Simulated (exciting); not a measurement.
Two BSE runs for the S L₂,₃ edge of HfSO, space group P4/nmm. Run A: exciting, all-electron LAPW+lo, LDA, exchange and screened direct term (singlet BSE), 4×4×2 shifted k points, 39 conduction bands, |G+q| up to 3 bohr⁻¹ (2.5 in the exchange term), full RPA screening with nempty = 66, Lorentzian half width 0.45 eV. Run B differs in one setting: k mesh, kernel cutoff, basis, band set, screening or width.

Energy from the Kohn–Sham onset, core level to the lowest empty state found on the meshes used; one zero for both, scaled to A's maximum:

| E (eV) | A | B |
| --- | --- | --- |
| -3.5 | 0.01 | 0.01 |
| -3.0 | 0.01 | 0.01 |
| -2.5 | 0.02 | 0.01 |
| -2.0 | 0.02 | 0.02 |
| -1.5 | 0.02 | 0.02 |
| -1.0 | 0.03 | 0.03 |
| -0.5 | 0.04 | 0.04 |
| 0.0 | 0.07 | 0.06 |
| 0.5 | 0.14 | 0.12 |
| 1.0 | 0.28 | 0.24 |
| 1.5 | 0.32 | 0.28 |
| 2.0 | 0.33 | 0.29 |
| 2.5 | 0.33 | 0.29 |
| 3.0 | 0.28 | 0.25 |
| 3.5 | 0.24 | 0.21 |
| 4.0 | 0.21 | 0.18 |
| 4.5 | 0.19 | 0.16 |
| 5.0 | 0.20 | 0.16 |
| 5.5 | 0.28 | 0.22 |
| 6.0 | 0.32 | 0.26 |
| 6.5 | 0.34 | 0.27 |
| 7.0 | 0.43 | 0.33 |
| 7.5 | 0.52 | 0.40 |
| 8.0 | 0.54 | 0.41 |
| 8.5 | 0.70 | 0.50 |
| 9.0 | 0.89 | 0.68 |
| 9.5 | 0.94 | 0.72 |
| 10.0 | 0.99 | 0.76 |
| 10.5 | 0.95 | 0.76 |
| 11.0 | 0.88 | 0.69 |
| 11.5 | 0.85 | 0.66 |
| 12.0 | 0.74 | 0.60 |
| 12.5 | 0.63 | 0.50 |
| 13.0 | 0.61 | 0.46 |
| 13.5 | 0.57 | 0.43 |
| 14.0 | 0.60 | 0.41 |
| 14.5 | 0.69 | 0.47 |
| 15.0 | 0.63 | 0.47 |
| 15.5 | 0.61 | 0.43 |
| 16.0 | 0.61 | 0.43 |
| 16.5 | 0.53 | 0.40 |
| 17.0 | 0.54 | 0.36 |
| 17.5 | 0.59 | 0.37 |
| 18.0 | 0.64 | 0.41 |
| 18.5 | 0.61 | 0.40 |
| 19.0 | 0.68 | 0.42 |
| 19.5 | 0.68 | 0.45 |
| 20.0 | 0.64 | 0.44 |
| 20.5 | 0.67 | 0.41 |
| 21.0 | 0.69 | 0.43 |

Which is the likeliest?

The added local orbitals (Ha) from 0.9 to none. Against run A the r.m.s. difference is 27 %. The highest maximum lies at 10.3 eV (0.78), against 10.1 eV (1.00). The first bright state moves from 0.17 to 0.23 eV. The lowest bare transition of this run lies at 0.55 eV, against 0.49. The linearised basis grows poor far above its energy parameter. Other settings could leave a like mark; this is the change that was made.

Measured cost of this study's runs, whether or not they are used above (exciting, LDA, LAPW, HfSO, 6 atoms), on shared hosts:

| run | k-mesh | empty bands | hardware | runs | wall time |
| --- | --- | --- | --- | --- | --- |
| SCF | 4×4×3 | – | 4 MPI ranks of Intel Xeon at 2.50GHz (Skylake/Cascade Lake) | 3 | 2.1 to 3.3 min each |
| core-level BSE | 4×4×2 | 39 | 4 MPI ranks of Intel Xeon at 2.50GHz (Skylake/Cascade Lake) | 2 | 56 to 62 min each |
| independent-particle core spectrum, from stored matrix elements | 4×4×2 | 39 | 4 threads of Intel Xeon at 2.50GHz (Skylake/Cascade Lake) | 1 | 4.5 s |
| core-level BSE without the direct term, from stored matrix elements | 4×4×2 | 39 | 4 threads of Intel Xeon at 2.50GHz (Skylake/Cascade Lake) | 1 | 9 min |

Each time is that of one step. Some steps read the files of earlier runs, which need not all be listed here.

[Hosts, paths, dates, database ids (printed as entryN), source tags and the programs' standing remarks are cut or masked in the printed files.]
